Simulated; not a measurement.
**LiTaO3 (R3c): H_i (bond centre, by O), q = 0**

Wanted: the geometry of H_i (bond centre, by O) at charge 0 in LiTaO3 (R3c), and the states that it brings. We take a cell of 80 host atoms with 1 H put in.

Main program and level: unnamed code; plane-wave PAW DFT, PBEsol; relaxation and single points of a defect supercell.

**1. The starting structure**

The cell holds 81 atoms: 16 Li, 16 Ta, 48 O and 1 H. Cell: a = 10.934 Å, b = 10.934 Å, c = 10.934 Å, α = 56.1°, β = 56.1°, γ = 56.1°. It derives from LiTaO3 (space group R3c). Nearest the centre at fractional (0.592, 0.431, 0.528): H81 at 0.00 Å, O56 at 0.96 Å, Ta3 at 0.96 Å, O68 at 2.24 Å, O37 at 2.25 Å, O15 at 2.26 Å, O49 at 2.28 Å, Li51 at 2.51 Å.

The host's dielectric constants go in as inputs: (5.06, 5.06, 5.17) for the electrons alone, (42.66, 42.66, 37.55) with the ions, from a response run on this crystal (DFPT, PBEsol) at that run's own cell.

The cell's shortest repeat is 10.3 Å.

The run is spin-polarised, with the moment locked to 1 μB.

**2. Relaxing the atoms, PBEsol**

Each atom starts 0.05 Å or so off its site in a random direction. Forces are taken at one point at (¼, ¼, ¼). The electron count is odd, so at least one spin is unpaired; this run locks the moment at 1 μB.

File q0_M1.relax/input.yaml:

```yaml
crystal:
  lattice:
    - [5.13920616, 2.96712202, 9.18299694]
    - [-5.13920616, 2.96712202, 9.18299694]
    - [0.0, -5.93424415, 9.18299691]
  atoms:
    - { symbol: Li, position: [0.14120164, 0.14120164, 0.14120164] }
    - { symbol: Li, position: [0.39120164, 0.39120164, 0.39120164] }
    - { symbol: Ta, position: [0.49959563, 0.49959563, 0.49959563] }
    - { symbol: Ta, position: [0.24959563, 0.24959563, 0.24959563] }
    - { symbol: O, position: [0.43227095, 0.30853345, 0.11249782] }
    - { symbol: O, position: [0.18227095, 0.36249782, 0.05853345] }
    - { symbol: O, position: [0.36249782, 0.05853345, 0.18227095] }
    - { symbol: O, position: [0.05853345, 0.18227095, 0.36249782] }
    - { symbol: O, position: [0.11249782, 0.43227095, 0.30853345] }
    - { symbol: O, position: [0.30853345, 0.11249782, 0.43227095] }
    - { symbol: Li, position: [0.14120164, 0.14120164, 0.64120164] }
    - { symbol: Li, position: [0.39120164, 0.39120164, 0.89120164] }
    - { symbol: Ta, position: [0.49959563, 0.49959563, 0.99959563] }
    - { symbol: Ta, position: [0.24959563, 0.24959563, 0.74959563] }
    - { symbol: O, position: [0.43227095, 0.30853345, 0.61249782] }
    - { symbol: O, position: [0.18227095, 0.36249782, 0.55853345] }
    - { symbol: O, position: [0.36249782, 0.05853345, 0.68227095] }
    - { symbol: O, position: [0.05853345, 0.18227095, 0.86249782] }
    - { symbol: O, position: [0.11249782, 0.43227095, 0.80853345] }
    - { symbol: O, position: [0.30853345, 0.11249782, 0.93227095] }
    - { symbol: Li, position: [0.14120164, 0.64120164, 0.14120164] }
    - { symbol: Li, position: [0.39120164, 0.89120164, 0.39120164] }
    - { symbol: Ta, position: [0.49959563, 0.99959563, 0.49959563] }
    - { symbol: Ta, position: [0.24959563, 0.74959563, 0.24959563] }
    - { symbol: O, position: [0.43227095, 0.80853345, 0.11249782] }
    - { symbol: O, position: [0.18227095, 0.86249782, 0.05853345] }
    - { symbol: O, position: [0.36249782, 0.55853345, 0.18227095] }
    - { symbol: O, position: [0.05853345, 0.68227095, 0.36249782] }
    - { symbol: O, position: [0.11249782, 0.93227095, 0.30853345] }
    - { symbol: O, position: [0.30853345, 0.61249782, 0.43227095] }
    - { symbol: Li, position: [0.14120164, 0.64120164, 0.64120164] }
    - { symbol: Li, position: [0.39120164, 0.89120164, 0.89120164] }
    - { symbol: Ta, position: [0.49959563, 0.99959563, 0.99959563] }
    - { symbol: Ta, position: [0.24959563, 0.74959563, 0.74959563] }
    - { symbol: O, position: [0.43227095, 0.80853345, 0.61249782] }
    - { symbol: O, position: [0.18227095, 0.86249782, 0.55853345] }
    - { symbol: O, position: [0.36249782, 0.55853345, 0.68227095] }
    - { symbol: O, position: [0.05853345, 0.68227095, 0.86249782] }
    - { symbol: O, position: [0.11249782, 0.93227095, 0.80853345] }
    - { symbol: O, position: [0.30853345, 0.61249782, 0.93227095] }
    - { symbol: Li, position: [0.64120164, 0.14120164, 0.14120164] }
    - { symbol: Li, position: [0.89120164, 0.39120164, 0.39120164] }
    - { symbol: Ta, position: [0.99959563, 0.49959563, 0.49959563] }
    - { symbol: Ta, position: [0.74959563, 0.24959563, 0.24959563] }
    - { symbol: O, position: [0.93227095, 0.30853345, 0.11249782] }
    - { symbol: O, position: [0.68227095, 0.36249782, 0.05853345] }
    - { symbol: O, position: [0.86249782, 0.05853345, 0.18227095] }
    - { symbol: O, position: [0.55853345, 0.18227095, 0.36249782] }
    - { symbol: O, position: [0.61249782, 0.43227095, 0.30853345] }
    - { symbol: O, position: [0.80853345, 0.11249782, 0.43227095] }
    - { symbol: Li, position: [0.64120164, 0.14120164, 0.64120164] }
    - { symbol: Li, position: [0.89120164, 0.39120164, 0.89120164] }
    - { symbol: Ta, position: [0.99959563, 0.49959563, 0.99959563] }
    - { symbol: Ta, position: [0.74959563, 0.24959563, 0.74959563] }
    - { symbol: O, position: [0.93227095, 0.30853345, 0.61249782] }
    - { symbol: O, position: [0.68227095, 0.36249782, 0.55853345] }
    - { symbol: O, position: [0.86249782, 0.05853345, 0.68227095] }
    - { symbol: O, position: [0.55853345, 0.18227095, 0.86249782] }
    - { symbol: O, position: [0.61249782, 0.43227095, 0.80853345] }
    - { symbol: O, position: [0.80853345, 0.11249782, 0.93227095] }
    - { symbol: Li, position: [0.64120164, 0.64120164, 0.14120164] }
    - { symbol: Li, position: [0.89120164, 0.89120164, 0.39120164] }
    - { symbol: Ta, position: [0.99959563, 0.99959563, 0.49959563] }
    - { symbol: Ta, position: [0.74959563, 0.74959563, 0.24959563] }
    - { symbol: O, position: [0.93227095, 0.80853345, 0.11249782] }
    - { symbol: O, position: [0.68227095, 0.86249782, 0.05853345] }
    - { symbol: O, position: [0.86249782, 0.55853345, 0.18227095] }
    - { symbol: O, position: [0.55853345, 0.68227095, 0.36249782] }
    - { symbol: O, position: [0.61249782, 0.93227095, 0.30853345] }
    - { symbol: O, position: [0.80853345, 0.61249782, 0.43227095] }
    - { symbol: Li, position: [0.64120164, 0.64120164, 0.64120164] }
    - { symbol: Li, position: [0.89120164, 0.89120164, 0.89120164] }
    - { symbol: Ta, position: [0.99959563, 0.99959563, 0.99959563] }
    - { symbol: Ta, position: [0.74959563, 0.74959563, 0.74959563] }
    - { symbol: O, position: [0.93227095, 0.80853345, 0.61249782] }
    - { symbol: O, position: [0.68227095, 0.86249782, 0.55853345] }
    - { symbol: O, position: [0.86249782, 0.55853345, 0.68227095] }
    - { symbol: O, position: [0.55853345, 0.68227095, 0.86249782] }
    - { symbol: O, position: [0.61249782, 0.93227095, 0.80853345] }
    - { symbol: O, position: [0.80853345, 0.61249782, 0.93227095] }
    - { symbol: H, position: [0.591548, 0.430982, 0.528446] }
  host:
    repeats: [2, 2, 2]
    atoms:
      - { symbol: Li, position: [0.28240328, 0.28240328, 0.28240328] }
      - { symbol: Li, position: [0.78240328, 0.78240328, 0.78240328] }
      # ... 8 more atoms of the perfect host
basis:
  ecutwfc: 420
  xc_grid: 2
hamiltonian:
  xc: pbesol
kpoints:
  mp_grid: { grid: [1, 1, 1], shift: [0.25, 0.25, 0.25] }
magnetization:
  spin_polarized: true
  initial_magnetization: 1
  spin_locking: { lock_magnetization: hard }
scf:
  occupations: { method: fixed }
  max_iter: 80
output:
  forces: true
  charged_corrections:
    epsilon: [5.06, 5.06, 5.17]
    static_epsilon: [42.66, 42.66, 37.55]
    defect_position: [0.591548, 0.430982, 0.528446]
relax:
  f_tol: 0.02
  max_steps: 80
  random_displacement: { amplitude: 0.05, seed: 4003 }
checkpoint:
  write: "../q0_M1.relax.run"
  compress: false
  write_wavefunctions: true
  write_every: 100000
```

Started as:

```sh
$ dft run input.yaml --threads 4 --pin off --max-ram 7536MiB --backend cpu --events-out ev --progress --plain --runs-dir out
```

Numbers of over 12 decimals in the logs are rounded to 6 here.

Log:

```text
[... repeated set-up lines and file paths are left out, and long positions are rounded to six places ...]
Engine: dft, aarch64-unknown-linux-gnu
Pseudopotentials: kind: paw
Pseudopotential: Li, paw, valence charge 3, recommended cutoff 420 eV (normal), Li.paw
Pseudopotential: Ta, paw, valence charge 13, recommended cutoff 420 eV (normal), Ta.paw
Pseudopotential: O, paw, valence charge 6, recommended cutoff 420 eV (normal), O.paw
Pseudopotential: H, paw, valence charge 1, recommended cutoff 420 eV (normal), H.paw
Functional definition: PBEsol
  exchange = pbesol_x
  correlation = pbesol_c
Crystal: 81 atoms, lattice volume = 840.170 Å³
Basis set: ecut = 420 eV, 16399 PW (Γ), exchange–correlation on 150×150×150 points (8 copies of the dense FFT grid, shifted against one another)
Bands: 354, of which v1, the nominal top of the filled ones, is band 273 counted from 1 (272 counted from 0)
Symmetry: 1 space group operations
k-points: 1
Non-local potential: Li, projectors of the file, l = 0: 3, l = 1: 2, l = 2: 1
Non-local potential: Ta, projectors of the file, l = 0: 3, l = 1: 2, l = 2: 2, l = 3: 1
Non-local potential: O, projectors of the file, l = 0: 2, l = 1: 2, l = 2: 1
Non-local potential: H, projectors of the file, l = 0: 2, l = 1: 1
PAW form: soft (Blöchl's): semilocal exchange-correlation on the pseudo side does not see the compensation charge
PAW frozen core: Ta, regenerated for the run's functional, and the local potential with it (the file was generated under x = pbe(κ = 0.804, μ = 0.219515), c = pbe(β = 0.066725))
PAW frozen core: O, regenerated for the run's functional, and the local potential with it (the file was generated under x = pbe(κ = 0.804, μ = 0.219515), c = pbe(β = 0.066725))
PAW one-centre angular grid: Li, 110 points (default); XC on 64 Gauss nodes
PAW one-centre angular grid: Ta, 590 points (default); XC on 64 Gauss nodes
PAW one-centre angular grid: O, 110 points (default); XC on 64 Gauss nodes
PAW one-centre angular grid: H, 110 points (default); XC on 64 Gauss nodes
Initial density: superposition of atomic densities (chi_scale 0.1, normalization cell, long waves kept (reshape's long-wave potential 0.05 eV rms))
Starting moments: Σ|m| = 1 μB on 81 of 81 sites
Initial wavefunctions: pseudopotential atomic-orbital guess
Functional: x = pbesol(κ = 0.804, μ = 0.123457), c = pbesol(β = 0.046)
SCF iter   1: F=—  HF=-187172.397190 eV  |F-HF|=—  |Δ(HF+E_count)|=         —  Δρ=3.27e-2 (↑3.27e-2 ↓3.24e-2)  dr2=2.84e1  dr2_m=1.84e-1  M=1.000 μB ∫|m|=1.040 μB  β_m=0.30  ethr=3.10e-3  ⟨swp⟩=4.0  Hψ=2522  notcnv=0  defer=158
preconditioner: auto → Resta (q_TF=auto, 2.538 Å⁻¹)  ε∞=4.9  [insulator: Δε(μ)=0.150 eV  Ē_g=12.809 eV  n_scr=222 (ndim 8)  ℏωp=25.1 eV  f_vac=0.000  ε∞_Penn≈4.9]
spin=Collinear: Resta preconditioning applied to the charge; magnetization (m = ρ↑ − ρ↓) channel mixes plain (no charge-response kernel on spin).
SCF iter   2: F=—  HF=-187168.701411 eV  |F-HF|=—  |Δ(HF+E_count)|=    3.70e0  Δρ=2.21e-2 (↑2.18e-2 ↓2.21e-2)  dr2=1.12e1  dr2_m=4.72e-2  M=1.000 μB ∫|m|=1.028 μB  β_m=0.52  ethr=3.10e-3  ⟨swp⟩=3.0  Hψ=1217  notcnv=0  defer=155
SCF iter   3: F=—  HF=-187166.956857 eV  |F-HF|=—  |Δ(HF+E_count)|=    1.74e0  Δρ=7.53e-3 (↑7.52e-3 ↓7.53e-3)  dr2=1.68e0  dr2_m=8.45e-3  M=1.000 μB ∫|m|=1.050 μB  β_m=0.58  ethr=2.05e-3  ⟨swp⟩=2.0  Hψ=1043  notcnv=0  defer=155
SCF iter   4: F=—  HF=-187166.793192 eV  |F-HF|=—  |Δ(HF+E_count)|=   1.64e-1  Δρ=1.82e-3 (↑1.82e-3 ↓1.80e-3)  dr2=1.13e-1  dr2_m=3.05e-4  M=1.000 μB ∫|m|=1.087 μB  β_m=0.73  ethr=3.09e-4  ⟨swp⟩=2.5  Hψ=1041  notcnv=0  defer=159
SCF iter   5: F=—  HF=-187166.829695 eV  |F-HF|=—  |Δ(HF+E_count)|=   3.65e-2  Δρ=1.48e-3 (↑1.48e-3 ↓1.28e-3)  dr2=6.19e-2  dr2_m=7.59e-4  M=1.000 μB ∫|m|=1.100 μB  β_m=0.66  ethr=2.07e-5  ⟨swp⟩=3.0  Hψ=1086  notcnv=0  defer=159
SCF iter   6: F=—  HF=-187166.828211 eV  |F-HF|=—  |Δ(HF+E_count)|=   1.48e-3  Δρ=3.30e-4 (↑3.30e-4 ↓2.88e-4)  dr2=3.39e-3  dr2_m=4.45e-5  M=1.000 μB ∫|m|=1.103 μB  β_m=0.74  ethr=1.14e-5  ⟨swp⟩=3.0  Hψ=936  notcnv=0  defer=159
SCF iter   7: F=—  HF=-187166.829901 eV  |F-HF|=—  |Δ(HF+E_count)|=   1.69e-3  Δρ=1.92e-4 (↑1.92e-4 ↓1.42e-4)  dr2=1.08e-3  dr2_m=2.83e-5  M=1.000 μB ∫|m|=1.104 μB  β_m=0.74  ethr=6.22e-7  ⟨swp⟩=2.0  Hψ=1199  notcnv=0  defer=156
SCF iter   8: F=—  HF=-187166.830147 eV  |F-HF|=—  |Δ(HF+E_count)|=   2.46e-4  Δρ=5.50e-5 (↑5.50e-5 ↓4.47e-5)  dr2=8.35e-5  dr2_m=1.76e-6  M=1.000 μB ∫|m|=1.104 μB  β_m=0.80  ethr=1.98e-7  ⟨swp⟩=2.5  Hψ=991  notcnv=0  defer=158
SCF iter   9: F=—  HF=-187166.830185 eV  |F-HF|=—  |Δ(HF+E_count)|=   3.80e-5  Δρ=2.63e-5 (↑2.63e-5 ↓2.53e-5)  dr2=2.16e-5  dr2_m=1.37e-7  M=1.000 μB ∫|m|=1.103 μB  β_m=0.76  ethr=1.53e-8  ⟨swp⟩=2.0  Hψ=921  notcnv=0  defer=158
SCF iter  10: F=-187166.830185 eV  HF=-187166.830187 eV  |F-HF|=1.88e-6  |Δ(HF+E_count)|=   2.45e-6  Δρ=1.31e-5 (↑1.31e-5 ↓1.25e-5)  dr2=5.25e-6  dr2_m=1.68e-8  M=1.000 μB ∫|m|=1.103 μB  ethr=1.83e-9  ⟨swp⟩=3.5  Hψ=1930  notcnv=0
SCF 1 converged in 10 iterations: F = -187166.830185 eV  dr2 = 5.25e-6
  greatest PAW one-centre occupation: 1.000 electrons in one spin orbital (limit 2), on the Ta atom at site 73 (counted from 0), in its partial waves of l = 0
[...]
relax step  22: F+E_penalty+E_count = -187184.74224708 eV  Δ(F+E_penalty+E_count) = -7.752e-2 eV  max|allowed force component| = 4.532e-1 eV/Å  Δτ_max = 0.1911 Å  (6 SCF iters, dr2 threshold 1.00e-4 eV, accepted)
relax step  23: F+E_penalty+E_count = -187184.76532132 eV  Δ(F+E_penalty+E_count) = -2.307e-2 eV  max|allowed force component| = 2.552e-1 eV/Å  Δτ_max = 0.1189 Å  (6 SCF iters, dr2 threshold 1.00e-4 eV, accepted)
relax step  24: F+E_penalty+E_count = -187184.78207819 eV  Δ(F+E_penalty+E_count) = -1.676e-2 eV  max|allowed force component| = 1.837e-1 eV/Å  Δτ_max = 0.0988 Å  (6 SCF iters, dr2 threshold 2.07e-5 eV, accepted)
relax step  25: F+E_penalty+E_count = -187184.74934357 eV  Δ(F+E_penalty+E_count) = +3.273e-2 eV  max|allowed force component| = 2.167e-1 eV/Å  Δτ_max = 0.2000 Å  (7 SCF iters, dr2 threshold 1.07e-5 eV, rejected (line search))
relax step  26: F+E_penalty+E_count = -187184.79534671 eV  Δ(F+E_penalty+E_count) = -1.327e-2 eV  max|allowed force component| = 7.665e-2 eV/Å  Δτ_max = 0.0736 Å  (9 SCF iters, accepted)
relax step  27: F+E_penalty+E_count = -187184.79421173 eV  Δ(F+E_penalty+E_count) = +1.135e-3 eV  max|allowed force component| = 1.410e-1 eV/Å  Δτ_max = 0.0181 Å  (7 SCF iters, dr2 threshold 1.02e-6 eV, rejected (line search))
relax step  28: F+E_penalty+E_count = -187184.79696692 eV  Δ(F+E_penalty+E_count) = -1.620e-3 eV  max|allowed force component| = 2.114e-2 eV/Å  Δτ_max = 0.0087 Å  (8 SCF iters, accepted)
relax step  29: F+E_penalty+E_count = -187184.79627387 eV  Δ(F+E_penalty+E_count) = +6.931e-4 eV  max|allowed force component| = 9.341e-2 eV/Å  Δτ_max = 0.0415 Å  (8 SCF iters, rejected (line search))
relax step  30: F+E_penalty+E_count = -187184.79741622 eV  Δ(F+E_penalty+E_count) = -4.493e-4 eV  max|allowed force component| = 2.032e-2 eV/Å  Δτ_max = 0.0208 Å  (7 SCF iters, accepted)
[...]
relax step  31: F+E_penalty+E_count = -187184.79744971 eV  Δ(F+E_penalty+E_count) = -3.348e-5 eV  max|allowed force component| = 1.416e-2 eV/Å  Δτ_max = 0.0027 Å  (5 SCF iters, accepted)
NSCF: frozen V_eff on 1 k-points
the band table was solved once a step of the walk had ended and its energy, with any forces and stress, was formed, with the checks that follow a solve (3095 applications of the Hamiltonian). They found nothing against the state; [...]
SCF converged after 5 iterations
Magnetization: 1.0000 μB (273.0000 up, 272.0000 down)
Absolute magnetization: 1.1832 μB (∫|ρ↑−ρ↓|, with the PAW one-centre terms)
Spin contamination: 0.0013 ħ² per cell (⟨S²⟩ above its minimum at these occupations)
Per-site moments (μB) at R_I (Å): [(2.731726400987533e-5, 0.840598), (5.882271272855576e-5, 0.828714), (0.052046, 0.788652), [... 78 left out ...]
Free energy (F): -187184.797450 eV
Harris-Foulkes:  -187184.797450 eV  (|F-HF|=5.70e-9)
Internal energy: -187184.797450 eV  (E = F + TS)
E sigma→0 (E₀):  -187184.797450 eV
Fermi energy:    11.455181 (↑ 11.455181, ↓ 7.668819) eV
--- Per-component energies (eV) ---
  E_band       = -4689.976600
  E_kinetic    = 14598.988961
  E_local      = -31729.244888  (includes V_loc(G=0)·N_el)
  E_nonlocal   = 2064.645632
  E_hartree    = 11054.001105
  E_xc         = -7144.668564
  E_vxc        = -7976.247773  (∫ρ·V_xc dr)
  E_paw        = -139998.375021  (= ΣΔE_a)
  E_vpaw       = -3756.240221  (= ΣTr[D̂ρ^β])
  E_aug_tail   = 0.119364  (compensation charges beyond the density's cutoff)
  E_ewald      = -36035.376202
  E_core_change = 5.112163  (= ΣΔE_core)
  E_smearing   = -0.000000  (= −TS)
  E_closure    = 0.000000  (closes the sum)
  Σ components = -187184.797450   (vs F -187184.797450, Δ=0.00e0)
--- Forces (eV/Å), atoms counted from 1 ---
  atom   1  Li    -0.00045903     0.00044142     0.00033579
  atom   2  Li    -0.00097067    -0.00016108    -0.00063101
  atom   3  Ta    -0.01076606     0.00231746     0.00468119
  [... 11 atoms left out ...]
  atom  15  O      0.00382574    -0.00269068    -0.00243170
  [... 21 atoms left out ...]
  atom  37  O     -0.00123926    -0.00132445     0.00285031
  [... 4 atoms left out ...]
  atom  42  Li     0.00004382     0.00201714     0.00000625
  [... 6 atoms left out ...]
  atom  49  O      0.00139823     0.00234329    -0.00264407
  [... 1 atom left out ...]
  atom  51  Li     0.00060071     0.00095087     0.00113502
  [... 2 atoms left out ...]
  atom  54  Ta     0.00112327    -0.00378131     0.00780529
  [... 1 atom left out ...]
  atom  56  O     -0.00590713    -0.00373009     0.01128720
  [... 11 atoms left out ...]
  atom  68  O     -0.00121843     0.00232739     0.00347449
  [... 12 atoms left out ...]
  atom  81  H      0.01415703     0.00171443    -0.00921231
  max |Σ_I F_I| component: 1.23e-4 eV/Å
--- Band table (eV) ---
  k-point 0 ↑: bands = ["-59.1776", "-59.1503", "-59.1478", "-59.1471", [... 346 left out ...] "18.0933", "18.1388", "18.2247", "18.2424"]
  k-point 0 ↓: bands = ["-59.1758", "-59.1477", "-59.1457", "-59.1444", [... 346 left out ...] "18.1100", "18.1513", "18.2393", "18.2557"]
--- Relaxed structure (31 steps of the walk, 28 accepted, 0 SCFs on fresh bases) ---
  F+E_penalty+E_count = -187184.79744971 eV   max|allowed force component| = 1.416e-2 eV/Å
  atoms:
    - { symbol: Li, position: [0.140309, 0.139399, 0.144570] }
    - { symbol: Li, position: [0.388505, 0.390155, 0.386981] }
    - { symbol: Ta, position: [0.483527, 0.511613, 0.493001] }
    [... 11 atoms left out ...]
    - { symbol: O, position: [0.428766, 0.311014, 0.611912] }
    [... 21 atoms left out ...]
    - { symbol: O, position: [0.367056, 0.557535, 0.683506] }
    [... 4 atoms left out ...]
    - { symbol: Li, position: [0.899168, 0.400221, 0.387509] }
    [... 6 atoms left out ...]
    - { symbol: O, position: [0.610667, 0.434827, 0.310561] }
    [... 1 atom left out ...]
    - { symbol: Li, position: [0.601127, 0.107436, 0.612735] }
    [... 2 atoms left out ...]
    - { symbol: Ta, position: [0.751525, 0.243541, 0.753781] }
    [... 1 atom left out ...]
    - { symbol: O, position: [0.692118, 0.355519, 0.546325] }
    [... 11 atoms left out ...]
    - { symbol: O, position: [0.557132, 0.684288, 0.362590] }
    [... 12 atoms left out ...]
    - { symbol: H, position: [0.734026, 0.270105, 0.506695] }
```

It took 16 min on 4 threads of Arm Neoverse V1, shared host; peak memory 3.4 GiB; 62 min of CPU time.

Relaxation path (22 of 31):

```tsv
step	energy less that of the first step (eV)	largest force component (eV/Å)
1	0.0000	50.2256
2	-11.7211	12.5691
4	-15.6413	2.3009
5	-16.0152	1.6594
7	-16.5731	1.7099
8	-16.8510	1.2702
10	-17.1265	0.5378
11	-17.1692	0.1804
12	-17.2119	0.1498
14	-17.3133	0.3043
15	-17.3467	0.4950
17	-17.4385	0.6278
18	-17.5004	1.1871
20	-17.7316	0.6274
21	-17.8345	0.4858
22	-17.9121	0.4532
24	-17.9519	0.1837
25	-17.9192	0.2167
27	-17.9640	0.1410
28	-17.9668	0.0211
30	-17.9672	0.0203
31	-17.9673	0.0142
```

Relaxation steps 25, 27, 29 were tried and not accepted.

The atoms that moved most (Å, from the sites as typed, ahead of the random displacement, the mean shift of all atoms taken out):

```tsv
atom	dx	dy	dz	length
H81	1.560	0.074	-0.365	1.604
Li51	-0.032	-0.051	-0.936	0.938
O50	-0.136	-0.021	0.137	0.194
Ta3	-0.143	0.027	-0.094	0.174
Li42	-0.004	0.072	0.125	0.145
O56	0.087	0.081	-0.082	0.145
O57	0.035	-0.014	0.094	0.102
Li31	-0.087	-0.022	0.015	0.091
```

The largest force component ends at 0.0142 eV/Å, within the tolerance of 0.02 eV/Å. The energy fell by 17.97 eV, counted from the randomly displaced start.

Neighbours of H81 at the end:

```tsv
atom	distance (Å)
O56	1.011
O50	1.694
Li42	2.270
Li51	2.307
O57	2.399
O49	2.422
Ta3	2.538
Ta54	2.657
O15	2.699
```

(Continued in part 2 of 2.)

[Logs are printed without paths, hosts, clocks, repeated set-up lines and the standing remarks that a program may print on its own settings, such as how far it seeks lower states.]

[Hosts, paths, dates, database ids (printed as entryN), source tags and the programs' standing remarks are cut or masked in the printed files.]

[A defect's name tells the site on which it was built; relaxed atoms can leave that site.]

[For some hosts the program warned that the k-mesh of the response run may be too coarse for force constants and the static dielectric constant; such warnings are not shown here.]
